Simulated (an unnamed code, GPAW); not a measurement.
# Optical spectrum of BiAs (model structure), level by level, part 2 of 2

How far do the settings move the optical read-outs of BiAs (model structure)? The structure is a model built here, which may or may not match a known phase. It was built so: All Sb replaced by Bi in the R-3m structure of SbAs. The cell is first relaxed with the unnamed code.

GPAW 26.7.0; DFT, revPBE, plane-wave PAW (GPAW data sets), scalar-relativistic, RPA, optical limit.

So far. Step 3 (Ground state): The gap, 0.10 eV, is so small that the occupations stay smeared, and the carriers that the smearing makes get a Drude term. Step 6 (Carrier damping, 0.01 eV): The centre of weight of the strongest loss peak stays at 16.5 eV.

## Step 7: ALDA kernel

ALDA on top of RPA lets exchange and correlation respond too.

This step: DFT, revPBE, plane-wave PAW (GPAW data sets), scalar-relativistic, linear-response TDDFT with the ALDA kernel, optical limit (GPAW 26.7.0).

df.py reads:

```python
from gpaw.response.df import DielectricFunction

df = DielectricFunction('full.gpw', frequencies={'type': 'nonlinear', 'domega0': 0.03, 'omega2': 8},
                        ecut=50,
                        eta=0.2,
                        nbands=38,
                        rate=0.03,
                        txt='df.txt')
for direction in ['x']:
    df.get_dielectric_function(xc='ALDA', direction=direction, filename=f'df_{direction}.csv')
```

Started as:

```console
$ OMP_NUM_THREADS=1 python df.py
```

Numbers of over 12 decimals in the logs are rounded to 6 here.

What it wrote:

```text
Using integrator: PointIntegrator
NonLinearFrequencyDescriptor(from 0.000 to 56.140 eV, 480 points)
Nonperiodic BCs:  [False False False]
Using integrator: PointIntegrator
NonLinearFrequencyDescriptor(from 0.000 to 56.140 eV, 480 points)
Nonperiodic BCs:  [False False False]
Using integrator: PointIntegrator

Calculating chi0 body with:
    Ground state adapter containing:
    Number of spins: 1
    Number of kpoints: 1728
    Number of irreducible kpoints: 476
    Number of completely occupied states: 7
    Number of partially occupied states: 13

[...]
Integral kind: spectral function wings

Calculating drude chi0 with:
    Number of frequency points:480
    Plasma frequency decay rate: 0.03 eV

    Ground state adapter containing:
    Number of spins: 1
    Number of kpoints: 1728
    Number of irreducible kpoints: 476
    Number of completely occupied states: 7
    Number of partially occupied states: 13

Symmetries of q_c:
    Direct symmetries (Uq -> q): 4
    Indirect symmetries (TUq -> q): 0
In total 4 allowed symmetries.

476 groups of equivalent kpoints. 72.453704% reduction.

Integral kind: intraband
Plasma frequency:
[[1.6+0.j 0. +0.j 0. -0.j]
 [0. +0.j 1.6+0.j 0. +0.j]
 [0. -0.j 0. +0.j 1.6+0.j]]
```

This step gave:

```
centre of weight of the strongest loss peak in the window : 16.87 eV
```

The Im ε has structure finer than the step of the table below, so its rows give means over 1 eV, whole bins alone (the curve runs from 0.305 to 28.4 eV). Peaks (eV: height): base run 0.7: 308; ALDA kernel 0.7: 318.

The runs together. Im ε against photon energy; means over each step:

| photon energy (eV) | base run | ALDA kernel |
| --- | --- | --- |
| 1 | 172 | 174 |
| 2 | 18.1 | 17.7 |
| 3 | 4.28 | 4.16 |
| 4 | 1.78 | 1.76 |
| 5 | 1.31 | 1.38 |
| 6 | 2.75 | 3.19 |
| 7 | 4.22 | 4.60 |
| 8 | 2.71 | 2.73 |
| 9 | 1.65 | 1.64 |
| 10 | 1.09 | 1.10 |
| 11 | 0.870 | 0.877 |
| 12 | 0.727 | 0.741 |
| 13 | 0.572 | 0.590 |
| 14 | 0.438 | 0.450 |
| 15 | 0.372 | 0.386 |
| 16 | 0.358 | 0.395 |
| 17 | 0.455 | 0.451 |
| 18 | 0.319 | 0.284 |
| 19 | 0.201 | 0.181 |
| 20 | 0.171 | 0.155 |
| 21 | 0.144 | 0.133 |
| 22 | 0.122 | 0.115 |
| 23 | 0.140 | 0.137 |
| 24 | 0.245 | 0.251 |
| 25 | 0.245 | 0.249 |
| 26 | 0.239 | 0.239 |
| 27 | 0.244 | 0.235 |

The centre of weight of the strongest loss peak goes from 16.5 to 16.9 eV.

## Step 8: Local-field cutoff, 20 eV

Local fields come from the short-wavelength part of the response; the cutoff sets how many plane waves describe it.

This step: DFT, revPBE, plane-wave PAW (GPAW data sets), scalar-relativistic, RPA, optical limit (GPAW 26.7.0).

df.py reads:

```python
from gpaw.response.df import DielectricFunction

df = DielectricFunction('full.gpw', frequencies={'type': 'nonlinear', 'domega0': 0.03, 'omega2': 8},
                        ecut=20,
                        eta=0.2,
                        nbands=38,
                        rate=0.03,
                        txt='df.txt')
for direction in ['z']:
    df.get_dielectric_function(xc='RPA', direction=direction, filename=f'df_{direction}.csv')
```

Started as:

```console
$ OMP_NUM_THREADS=1 python df.py
```

What it wrote:

```text
Using integrator: PointIntegrator
NonLinearFrequencyDescriptor(from 0.000 to 56.140 eV, 480 points)
Nonperiodic BCs:  [False False False]
Using integrator: PointIntegrator
NonLinearFrequencyDescriptor(from 0.000 to 56.140 eV, 480 points)
Nonperiodic BCs:  [False False False]
Using integrator: PointIntegrator

Calculating chi0 body with:
    Ground state adapter containing:
    Number of spins: 1
    Number of kpoints: 1728
    Number of irreducible kpoints: 476
    Number of completely occupied states: 7
    Number of partially occupied states: 13

[...]
Integral kind: spectral function wings

Calculating drude chi0 with:
    Number of frequency points:480
    Plasma frequency decay rate: 0.03 eV

    Ground state adapter containing:
    Number of spins: 1
    Number of kpoints: 1728
    Number of irreducible kpoints: 476
    Number of completely occupied states: 7
    Number of partially occupied states: 13

Symmetries of q_c:
    Direct symmetries (Uq -> q): 4
    Indirect symmetries (TUq -> q): 0
In total 4 allowed symmetries.

476 groups of equivalent kpoints. 72.453704% reduction.

Integral kind: intraband
Plasma frequency:
[[1.6+0.j 0. +0.j 0. -0.j]
 [0. +0.j 1.6+0.j 0. +0.j]
 [0. -0.j 0. +0.j 1.6+0.j]]
```

Read-outs, printed or worked out from the files:

- centre of weight of the main loss peak, E along z: 16.67 eV

The local-field cutoff is low, so local fields may not be converged.

The Im ε has structure finer than the step of the table below, so its rows give means over 1 eV, whole bins alone (the curve runs from 0.305 to 28.4 eV). Peaks (eV: height): base run 0.7: 307; local-field cutoff, 20 eV 0.7: 318.

The runs together. Table of Im ε by photon energy; means over each step:

| photon energy (eV) | base run | local-field cutoff, 20 eV |
| --- | --- | --- |
| 1 | 171 | 173 |
| 2 | 18.1 | 17.5 |
| 3 | 4.28 | 4.12 |
| 4 | 1.78 | 1.72 |
| 5 | 1.31 | 1.30 |
| 6 | 2.77 | 2.79 |
| 7 | 4.22 | 4.22 |
| 8 | 2.71 | 2.68 |
| 9 | 1.65 | 1.63 |
| 10 | 1.09 | 1.08 |
| 11 | 0.871 | 0.875 |
| 12 | 0.728 | 0.748 |
| 13 | 0.572 | 0.596 |
| 14 | 0.439 | 0.459 |
| 15 | 0.372 | 0.395 |
| 16 | 0.359 | 0.398 |
| 17 | 0.456 | 0.463 |
| 18 | 0.318 | 0.309 |
| 19 | 0.202 | 0.200 |
| 20 | 0.171 | 0.171 |
| 21 | 0.145 | 0.146 |
| 22 | 0.122 | 0.125 |
| 23 | 0.140 | 0.145 |
| 24 | 0.245 | 0.257 |
| 25 | 0.245 | 0.256 |
| 26 | 0.239 | 0.250 |
| 27 | 0.245 | 0.245 |

## Step 9: Runs side by side

Missteps, static runs and runs along another axis are left out of this table.

The series side by side:

| no. | run | centre of weight of the strongest loss peak in the window (eV) |
| --- | --- | --- |
| 1 | dielectric function, RPA | 16.53 |
| 2 | carrier damping, 0.01 eV | 16.53 |
| 3 | ALDA kernel | 16.87 |

## Step 10: Outcome

| Item | Value |
| --- | --- |
| centre of weight of the strongest loss peak in the window, first axis | 16.5 eV |

In words: The centre of weight of the loss peak moves most in “ALDA kernel” (+2 %). It changes by under 1 % in “carrier damping, 0.01 eV”. The carriers' damping of 0.03 eV is typed, not computed; it shapes the response at the lowest energies. Spin-orbit coupling is left out although heavy atoms are present. The curves end at 28 eV, about where the summed bands run out. The gap is so small that the smearing puts carriers across it; at a true gap they would be absent, and excitons are missing too. GPAW's carrier term has the form −ωp²/(ω + i·rate)², which damps like twice the rate and fails at low energy, so the curves leave the lowest energies out. In the base run the sum runs over mesh points 0.15 Å⁻¹ apart with no interpolation, so peaks are partly noise of the mesh, and the Drude plasma energy, a sum over the Fermi surface, isn't converged.

[Machine, clock and banner lines and Python warnings are left out of the logs.]

[Logs are printed without paths, hosts, clocks, repeated set-up lines and the standing remarks that a program may print on its own settings, such as how far it seeks lower states.]

[Hosts, paths, dates, database ids (printed as entryN), source tags and the programs' standing remarks are cut or masked in the printed files.]
